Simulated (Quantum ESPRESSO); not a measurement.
# CaO (Lime): phonons by linear response, part 2 of 3

How does CaO (Lime) vibrate, and is this structure a minimum?

Quantum ESPRESSO 7.5; DFT LDA, scalar-relativistic, plane waves, PseudoDojo norm-conserving pseudopotentials.

So far. Step 2 (A first look): A gap of 3.5 eV opens on this mesh, so the crystal is taken as an insulator; the start stands at -7.6 GPa. Step 4 (Ground state): The cell stands at -0.028 GPa, close enough for phonons. The relaxed cell has a = 4.704 Å (conventional setting).

**5. Phonons on a q mesh**

Linear response treats each wavevector in the unit cell, with no supercell; the 4×4×4 mesh fixes the range of the force constants to be had.

The input, ph.in:

```
phonons
 &inputph
    prefix='x',
    outdir='./tmp',
    fildyn='x.dyn',
    tr2_ph=1.0d-18,
    epsil=.true.,
    ldisp=.true.,
    nq1=4,
    nq2=4,
    nq3=4,
 /
```

Launch:

```console
$ OMP_NUM_THREADS=1 mpirun -n 4 ph.x -nk 4 -in ph.in > ph.out
```

Numbers of over 12 decimals in the logs are rounded to 6 here.

Output:

```text
[banners, grids, parts of the stress and lines that vanish by symmetry left out]
[banner, memory and clock lines left out]
Program PHONON v.7.5

[...]
Exchange-correlation= PW
                           (   1   4   0   0   0   0   0)
[...]
(   8 q-points):
[...]
kinetic-energy cut-off    =      84.0000  Ry
     charge density cut-off    =     336.0000  Ry
     convergence threshold     =      1.0E-18
[...]
Exchange-correlation= PW
                           (   1   4   0   0   0   0   0)
[...]
q = (   0.0000000   0.0000000   0.0000000 )
     49 Sym.Ops. (with q -> -q+G )
     G cutoff =  672.5658  (  18197 G-vectors)     FFT grid: ( 40, 40, 40)
     number of k points=    29
[...]
Mode symmetry, O_h (m-3m)  point group:
[...]
Dielectric constant
[...]
End of electric fields calculation
          Dielectric constant in cartesian axis
          (       3.869319635      -0.000000000       0.000000000 )
          (       0.000000000       3.869319635       0.000000000 )
          (       0.000000000      -0.000000000       3.869319635 )
          Effective charges (d Force / dE) in cartesian axis without acoustic sum rule applied (asr)
           atom    1  Ca    Mean Z*:        2.37862
      Ex  (        2.37862       -0.00000        0.00000 )
      Ey  (       -0.00000        2.37862       -0.00000 )
      Ez  (       -0.00000       -0.00000        2.37862 )
           atom    2  O     Mean Z*:       -2.37852
      Ex  (       -2.37852       -0.00000       -0.00000 )
      Ey  (       -0.00000       -2.37852       -0.00000 )
      Ez  (       -0.00000        0.00000       -2.37852 )
          Effective charges Sum: Mean:        0.00009
[...]
Effective charges (d Force / dE) in cartesian axis with asr applied:
           atom    1  Ca    Mean Z*:        2.37857
[...]
atom    2  O     Mean Z*:       -2.37857
[...]
Representation #   1 modes #   1   2   3
[...]
End of self-consistent calculation
     Convergence has been achieved
     Representation #   2 modes #   4   5   6
[...]
End of self-consistent calculation
     Convergence has been achieved
[...]
Dielectric constant in cartesian axis
          (       3.869319635      -0.000000000       0.000000000 )
          (       0.000000000       3.869319635       0.000000000 )
          (       0.000000000      -0.000000000       3.869319635 )
          Effective charges (d Force / dE) in cartesian axis without acoustic sum rule applied (asr)
           atom    1  Ca    Mean Z*:        2.37862
      Ex  (        2.37862       -0.00000        0.00000 )
      Ey  (       -0.00000        2.37862       -0.00000 )
      Ez  (       -0.00000       -0.00000        2.37862 )
           atom    2  O     Mean Z*:       -2.37852
      Ex  (       -2.37852       -0.00000       -0.00000 )
      Ey  (       -0.00000       -2.37852       -0.00000 )
      Ez  (       -0.00000        0.00000       -2.37852 )
          Effective charges Sum: Mean:        0.00009
[...]
Effective charges (d Force / dE) in cartesian axis with asr applied:
           atom    1  Ca    Mean Z*:        2.37857
[...]
atom    2  O     Mean Z*:       -2.37857
[...]
Effective charges (d P / du) in cartesian axis
[...]
q = (    0.000000000   0.000000000   0.000000000 )
[...]
freq (    1) =       0.046107 [THz] =       1.537971 [cm-1]
     freq (    2) =       0.046107 [THz] =       1.537971 [cm-1]
     freq (    3) =       0.046107 [THz] =       1.537971 [cm-1]
     freq (    4) =       8.721570 [THz] =     290.920245 [cm-1]
     freq (    5) =       8.721570 [THz] =     290.920245 [cm-1]
     freq (    6) =       8.721570 [THz] =     290.920245 [cm-1]
[...]
Mode symmetry, O_h (m-3m)  point group:
     freq (   1-   3) =          1.5  [cm-1]   --> T_1u G_15  G_4- I
     freq (   4-   6) =        290.9  [cm-1]   --> T_1u G_15  G_4- I
[...]
Mode symmetry, C_3v (3m)   point group:
[...]
Representation #   1 mode #   1
[...]
End of self-consistent calculation
     Convergence has been achieved
     Representation #   2 mode #   2
[...]
End of self-consistent calculation
     Convergence has been achieved
     Representation #   3 modes #   3   4
[...]
Convergence has been achieved
     Representation #   4 modes #   5   6
[...]
Convergence has been achieved
[...]
q = (   -0.250000000   0.250000000  -0.250000000 )
[...]
freq (    1) =       4.108210 [THz] =     137.035127 [cm-1]
     freq (    2) =       4.108210 [THz] =     137.035127 [cm-1]
     freq (    3) =       7.150735 [THz] =     238.522832 [cm-1]
     freq (    4) =       9.268404 [THz] =     309.160672 [cm-1]
     freq (    5) =       9.268404 [THz] =     309.160672 [cm-1]
     freq (    6) =      16.380257 [THz] =     546.386546 [cm-1]
[...]
Mode symmetry, C_3v (3m)   point group:
     freq (   1-   2) =        137.0  [cm-1]   --> E    L_3
     freq (   3-   3) =        238.5  [cm-1]   --> A_1  L_1
     freq (   4-   5) =        309.2  [cm-1]   --> E    L_3
     freq (   6-   6) =        546.4  [cm-1]   --> A_1  L_1
[...]
Mode symmetry, D_3d (-3m)  point group:
[...]
Representation #   1 mode #   1
[...]
Convergence has been achieved
     Representation #   2 modes #   2   3
[...]
Convergence has been achieved
     Representation #   3 mode #   4
[...]
Convergence has been achieved
     Representation #   4 modes #   5   6
[...]
Convergence has been achieved
[...]
q = (    0.500000000  -0.500000000   0.500000000 )
[...]
freq (    1) =       5.686112 [THz] =     189.668292 [cm-1]
     freq (    2) =       5.686112 [THz] =     189.668292 [cm-1]
[...]
Mode symmetry, D_3d (-3m)  point group:
     freq (   1-   2) =        189.7  [cm-1]   --> E_u  L_3'
     freq (   3-   4) =        324.7  [cm-1]   --> E_g  L_3
     freq (   5-   5) =        383.9  [cm-1]   --> A_2u L_2'
     freq (   6-   6) =        487.4  [cm-1]   --> A_1g L_1
[...]
Mode symmetry, C_4v (4mm)  point group:
[...]
Convergence has been achieved
[...]
Convergence has been achieved
[...]
Convergence has been achieved
[...]
Convergence has been achieved
[...]
q = (    0.000000000   0.500000000   0.000000000 )
[...]
Mode symmetry, C_4v (4mm)  point group:
     freq (   1-   2) =        147.0  [cm-1]   --> E    G_5 D_5
     freq (   3-   3) =        248.1  [cm-1]   --> A_1  G_1 D_1
     freq (   4-   5) =        307.3  [cm-1]   --> E    G_5 D_5
     freq (   6-   6) =        499.1  [cm-1]   --> A_1  G_1 D_1
[...]
Mode symmetry, C_s (m)     point group:
[...]
q = (    0.750000000  -0.250000000   0.750000000 )
[...]
Mode symmetry, C_s (m)     point group:
     freq (   1-   1) =        200.1  [cm-1]   --> A''
     freq (   2-   2) =        236.6  [cm-1]   --> A'
     freq (   3-   3) =        318.4  [cm-1]   --> A''
     freq (   4-   4) =        320.3  [cm-1]   --> A'
     freq (   5-   5) =        342.4  [cm-1]   --> A'
     freq (   6-   6) =        439.7  [cm-1]   --> A'
[...]
Mode symmetry, C_2v (mm2)  point group:
[...]
q = (    0.500000000   0.000000000   0.500000000 )
[...]
Mode symmetry, C_2v (mm2)  point group:
     freq (   1-   1) =        187.2  [cm-1]   --> B_1  D_3  S_3
     freq (   2-   2) =        226.6  [cm-1]   --> B_2  D_4  S_4
     freq (   3-   3) =        307.7  [cm-1]   --> A_1  D_1  S_1
     freq (   4-   4) =        323.8  [cm-1]   --> B_1  D_3  S_3
     freq (   5-   5) =        332.5  [cm-1]   --> B_2  D_4  S_4
     freq (   6-   6) =        479.6  [cm-1]   --> A_1  D_1  S_1
[...]
Mode symmetry, D_4h(4/mmm) point group:
[...]
Convergence has been achieved
[...]
Convergence has been achieved
[...]
Convergence has been achieved
[...]
Convergence has been achieved
[...]
q = (    0.000000000  -1.000000000   0.000000000 )
[...]
freq (    5) =       9.431085 [THz] =     314.587149 [cm-1]
     freq (    6) =      11.796551 [THz] =     393.490593 [cm-1]
[...]
Mode symmetry, D_4h(4/mmm) point group:
     freq (   1-   2) =        205.3  [cm-1]   --> E_u  X_5' M_5'
     freq (   3-   3) =        312.0  [cm-1]   --> A_2u X_4' M_4'
     freq (   4-   5) =        314.6  [cm-1]   --> E_u  X_5' M_5'
     freq (   6-   6) =        393.5  [cm-1]   --> A_2u X_4' M_4'
[...]
Mode symmetry, D_2d (-42m) point group:
[...]
Representation #   1 mode #   1
[...]
Convergence has been achieved
     Representation #   2 mode #   2
[...]
Convergence has been achieved
     Representation #   3 modes #   3   4
[...]
End of self-consistent calculation
     Convergence has been achieved
     Representation #   4 modes #   5   6
[...]
End of self-consistent calculation
     Convergence has been achieved
[...]
q = (   -0.500000000  -1.000000000   0.000000000 )
[...]
freq (    1) =       7.533973 [THz] =     251.306299 [cm-1]
     freq (    2) =       8.277391 [THz] =     276.104052 [cm-1]
     freq (    3) =       8.277391 [THz] =     276.104052 [cm-1]
     freq (    4) =      10.590068 [THz] =     353.246651 [cm-1]
     freq (    5) =      10.590068 [THz] =     353.246651 [cm-1]
     freq (    6) =      11.188639 [THz] =     373.212835 [cm-1]
[...]
Mode symmetry, D_2d (-42m) point group:
     freq (   1-   1) =        251.3  [cm-1]   --> B_2  X_3  W_2
     freq (   2-   3) =        276.1  [cm-1]   --> E    X_5  W_3
     freq (   4-   5) =        353.2  [cm-1]   --> E    X_5  W_3
     freq (   6-   6) =        373.2  [cm-1]   --> A_1  X_1  W_1
```

The job ended after 33 min (4 MPI ranks of Arm Neoverse V1, shared host).

Read from the output:

```
miss of the charge sum rule                                        : 1.00e-4 e
largest acoustic frequency at the zone centre before the sum rule  : 1.54 cm⁻¹
highest optical zone-centre mode (no LO-TO term)                   : 290.9 cm⁻¹
lowest optical zone-centre mode                                    : 290.9 cm⁻¹
mean high-frequency dielectric constant                            : 3.869
largest Born charge in size (third of the trace)                   : 2.379 e
lowest mode on the q mesh (acoustic ones at the zone centre apart) : 137.0 cm⁻¹
```

Frequencies (cm⁻¹) at each irreducible wavevector; negative means imaginary. Frequencies by wavevector:

```
  q (fractions)  star  mode 1  mode 2  mode 3  mode 4  mode 5  mode 6
          0 0 0     1    1.54    1.54    1.54   290.9   290.9   290.9
       0 0 0.25     8     137     137   238.5   309.2   309.2   546.4
       0 0 -0.5     4   189.7   189.7   324.7   324.7   383.9   487.4
    0 0.25 0.25     6     147     147   248.1   307.3   307.3   499.1
    0 0.25 -0.5    24   200.1   236.6   318.4   320.4   342.4   439.7
   0 0.25 -0.25    12   187.2   226.6   307.7   323.8   332.5   479.6
    0 -0.5 -0.5     3   205.3   205.3     312   314.6   314.6   393.5
0.25 -0.5 -0.25     6   251.3   276.1   276.1   353.2   353.2   373.2
```

Born charge (rows field, columns displacement), before the sum rule (e), principal values of the symmetric part by kind of site:

| atom | atoms with these values | low | middle | high | mean |
| --- | --- | --- | --- | --- | --- |
| Ca1 | 1 | 2.38 | 2.38 | 2.38 | 2.38 |
| O2 | 1 | -2.38 | -2.38 | -2.38 | -2.38 |

In full for O2:

```
-2.38  0.00  0.00
 0.00 -2.38  0.00
 0.00  0.00 -2.38
```

High-frequency dielectric tensor:

```
3.87 0.00 0.00
0.00 3.87 0.00
0.00 0.00 3.87
```

The acoustic modes at Γ come out as far as 1.5 cm⁻¹ from zero, where they should vanish, a small numerical error; the Born charges miss their sum rule by 1.0e-4 e, which is good.

**6. Fourier transform to real space**

The dynamical matrices of the mesh are Fourier-transformed to force constants in real space, after the long-range dipole part is taken out.

The input, q2r.in:

```
 &input
    fildyn='x.dyn',
    zasr='simple',
    flfrc='x.fc',
 /
```

Launch:

```console
$ q2r.x < q2r.in > q2r.out
```

Output:

```text
[banners, grids, parts of the stress and lines that vanish by symmetry left out]
[banner, memory and clock lines left out]
Program Q2R v.7.5

  reading grid info from file x.dyn0

  reading force constants from file x.dyn1
 macroscopic fields = T
   3.86932   0.00000   0.00000
  -0.00000   3.86932  -0.00000
[...]
na=            1
[...]
na=            2
[...]
-0.00000  -2.37852  -0.00000
  -0.00000   0.00000  -2.37852
  alpha Ewald:    2.001684
  nqs=            1
 q=   0.00000000  0.00000000  0.00000000
  reading force constants from file x.dyn2
  alpha Ewald:    2.001684
  nqs=            8
 q=  -0.25000000  0.25000000 -0.25000000
[...]
reading force constants from file x.dyn7
  alpha Ewald:    2.001684
  nqs=            3
[...]
reading force constants from file x.dyn8
  alpha Ewald:    2.001684
  nqs=            6
[...]
q=  -1.00000000 -0.50000000  0.00000000
 q=   0.00000000 -0.50000000 -1.00000000

      q-space grid ok, #points =   64

      fft-check success (sum of imaginary terms < 10^-12)
```

Elapsed: 0.48 s, on 1 thread.

**7. Interpolated phonon bands**

From the force constants any wavevector is cheap; points of the mesh come back as solved, but for the sum rule and, in polar crystals, the LO-TO term at Γ; the rest is interpolation.

The input, matdyn.in:

```
 &input
    asr='simple',
    flfrc='x.fc',
    flfrq='x.freq',
    flvec='x.modes',
    q_in_band_form=.true.,
    q_in_cryst_coord=.true.,
 /
8
  0.0000000   0.0000000   0.0000000  12  ! GAMMA
 -0.0000000   0.5000000   0.5000000  12  ! X
 -0.0000000   0.6250000   0.3750000   1  ! U
 -0.3750000   0.3750000  -0.0000000  12  ! K
  0.0000000   0.0000000   0.0000000  12  ! GAMMA
 -0.0000000   0.5000000  -0.0000000  12  ! L
 -0.2500000   0.5000000   0.2500000  12  ! W
 -0.0000000   0.5000000   0.5000000   1  ! X
```

Launch:

```console
$ matdyn.x -in matdyn.in > matdyn.out
```

Output:

```text
[banner, memory and clock lines left out]
Program MATDYN v.7.5

 mass for atomic type   1 not given; uses mass from file x.fc
 mass for atomic type   2 not given; uses mass from file x.fc
```

Run time: 0.49 s. Hardware: 1 thread.

This step gave:

```yaml
lowest_frequency_on_the_path: 0 cm⁻¹
```

Matdyn.x, sum rule simple. Phonon branches along the path, in cm⁻¹:

```csv
point,branch 1,branch 2,branch 3,branch 4,branch 5,branch 6
Γ,0,0,0,291,291,571
halfway,147,147,248,307,307,499
X,205,205,312,315,315,394
halfway,208,231,308,315,339,388
U,211,282,294,319,371,388
jump to K,211,282,294,319,371,388
halfway,159,176,263,314,320,520
Γ,0,0,0,291,291,571
halfway,137,137,238,309,309,546
L,190,190,325,325,384,487
halfway,206,236,326,337,346,448
W,251,276,276,353,353,373
halfway,230,232,304,327,346,382
X,205,205,312,315,315,394
```

The phonon branches as a text plot (rows in cm⁻¹):

```
    559 |****                     **********
    536 |    *                   *          ***
    512 |     *                **              **
    488 |      *              *                  ****
    464 |       *            *                       *
    440 |        *          *                         *
    417 |         **      **                           **
    393 |           *****                        **      *    ***
    369 |                ***                    *  **     ****
    345 |               *   **                 *     **********
    321 |        *****************           ***********     ****
    298 |***********   *****  ** ************ *         **  ***
    274 |       *        ****   *            *          ****
    250 |      *        *    *              *          *  ****
    226 |     *        *      *  *                   *****   **
    202 |          *********** *  *        *      *****        **
    179 |    *   **           ***              ****
    155 |      **               ** *      *  **
    131 |   * *                  **      * **
    107 |  * *                    * *     *
     83 |   *                      *    **
     60 | **                        *** *
     36 | *                          **
     12 |*                             *
         Γ           X  U|K            Γ         L        W     X
```

All branches are real along the path.

**8. Sums over the zone**

Sums over the zone need many more wavevectors than were solved, so the interpolation is sampled on a dense mesh.

The input, matdyn.in:

```
 &input
    asr='simple',
    flfrc='x.fc',
    dos=.true.,
    fldos='x.dos',
    nk1=17,
    nk2=17,
    nk3=17,
    deltaE=1.0,
 /
```

Launch:

```console
$ matdyn.x -in matdyn.in > matdyn.out
```

Output:

```text
[banner, memory and clock lines left out]
Program MATDYN v.7.5

 mass for atomic type   1 not given; uses mass from file x.fc
 mass for atomic type   2 not given; uses mass from file x.fc
```

The job ended after 7 s (1 thread).

Numbers from this step:

```yaml
share_of_modes_beyond_3i_cm_minus1_on_the_dense_interpolated_mesh: 0
zero_point_energy_per_atom: 56.03 meV
heat_capacity_at_300_k: 20.82 J/(mol atoms K)
vibrational_entropy_at_300_k: 19.41 J/(mol atoms K)
```

The phonon density of states has structure finer than the step of the table below, so its rows give means over 25 cm⁻¹, whole bins alone (the curve runs from 0 to 570 cm⁻¹). Peaks (cm⁻¹: height): total 210.0: 0.0307, 324.0: 0.108; Ca 210.0: 0.0286, 306.0: 0.0306; O 324.0: 0.0943.

Tetrahedra. Phonon density of states against wavenumber; means over each step; values in 1/cm⁻¹/cell:

```csv
wavenumber (cm⁻¹),total,Ca,O
25,4.5e-5,3.3e-5,1.3e-5
50,3.5e-4,2.6e-4,9.4e-5
75,9.6e-4,7.2e-4,2.5e-4
100,0.00198,0.00152,4.6e-4
125,0.00372,0.00297,7.5e-4
150,0.00679,0.00570,0.00110
175,0.0134,0.0120,0.00144
200,0.0272,0.0254,0.00176
225,0.0174,0.0162,0.00114
250,0.0108,0.0100,7.7e-4
275,0.00684,0.00603,8.1e-4
300,0.0285,0.0170,0.0115
325,0.0626,0.0123,0.0503
350,0.0179,0.00393,0.0140
375,0.00287,0.00112,0.00175
400,0.00596,2.5e-4,0.00571
425,0.00613,3.4e-4,0.00579
450,0.00677,5.3e-4,0.00623
475,0.00724,8.1e-4,0.00644
500,0.00559,9.9e-4,0.00460
525,0.00398,9.3e-4,0.00305
550,0.00266,7.0e-4,0.00196
```

Harmonic thermodynamic functions per atom, summed over the density of states scaled to three modes an atom; melting is ignored. Thermodynamic functions:

```csv
T (K),F_vib (meV/atom),S (J/mol-atom/K),C_V (J/mol-atom/K)
0,56.03,0,0
50,55.99,0.374,1.336
100,55.2,3.071,7.552
200,47.62,11.67,17.03
300,31.38,19.41,20.82
400,7.91,25.65,22.47
500,-21.41,30.77,23.31
600,-55.58,35.06,23.79
700,-93.88,38.76,24.09
800,-135.8,41.98,24.29
900,-180.8,44.85,24.42
1000,-228.6,47.43,24.52
```

At 300 K the heat capacity has reached 83 % of the Dulong-Petit value.

**9. Modes with the sum rule**

A rigid shift of the crystal must cost nothing, but grids and finite bases break this; the acoustic sum rule is imposed before the matrix is diagonalised again. With Born charges the intensities follow, and the static dielectric tensor.

The input, dynmat.in:

```
 &input
    fildyn='x.dyn1',
    asr='simple',
    fileig='dynmat.eig',
    lperm=.true.,
 /
```

Launch:

```console
$ dynmat.x -in dynmat.in > dynmat.out
```

Output:

```text
[banner, memory and clock lines left out]
Program DYNMAT v.7.5

     Reading Dynamical Matrix from file x.dyn1
     ...Force constants read
     ...epsilon and Z* read
     A direction for q was not specified:TO-LO splitting will be absent

     Polarizability (A^3 units)
     multiply by 0.511132 for Clausius-Mossotti correction
         5.942174    0.000000    0.000000
        -0.000000    5.942174   -0.000000
         0.000000    0.000000    5.942174

     IR activities are in (D/A)^2/amu units

# mode   [cm-1]    [THz]      IR
    1      0.00    0.0000    0.0000
    2      0.00    0.0000    0.0000
    3      0.00    0.0000    0.0000
    4    290.90    8.7211   11.4153
    5    290.90    8.7211   11.4153
    6    290.90    8.7211   11.4153

Electronic dielectric permittivity tensor (relative, adimensional)
         3.869320    0.000000    0.000000
        -0.000000    3.869320   -0.000000
         0.000000    0.000000    3.869320

 ... with zone-center polar mode contributions
        14.924415    0.000000    0.000000
         0.000000   14.924415    0.000000
         0.000000    0.000000   14.924415
```

Wall time 0.46 s (1 thread).

This step gave:

```yaml
mean_static_dielectric_constant: 14.92
```

[end of part 2 of 3]

[Host names and launcher messages were left out of these logs when they were recorded.]

[Logs are printed without paths, hosts, clocks, repeated set-up lines and the standing remarks that a program may print on its own settings, such as how far it seeks lower states.]

[Hosts, paths, dates, database ids (printed as entryN), source tags and the programs' standing remarks are cut or masked in the printed files.]
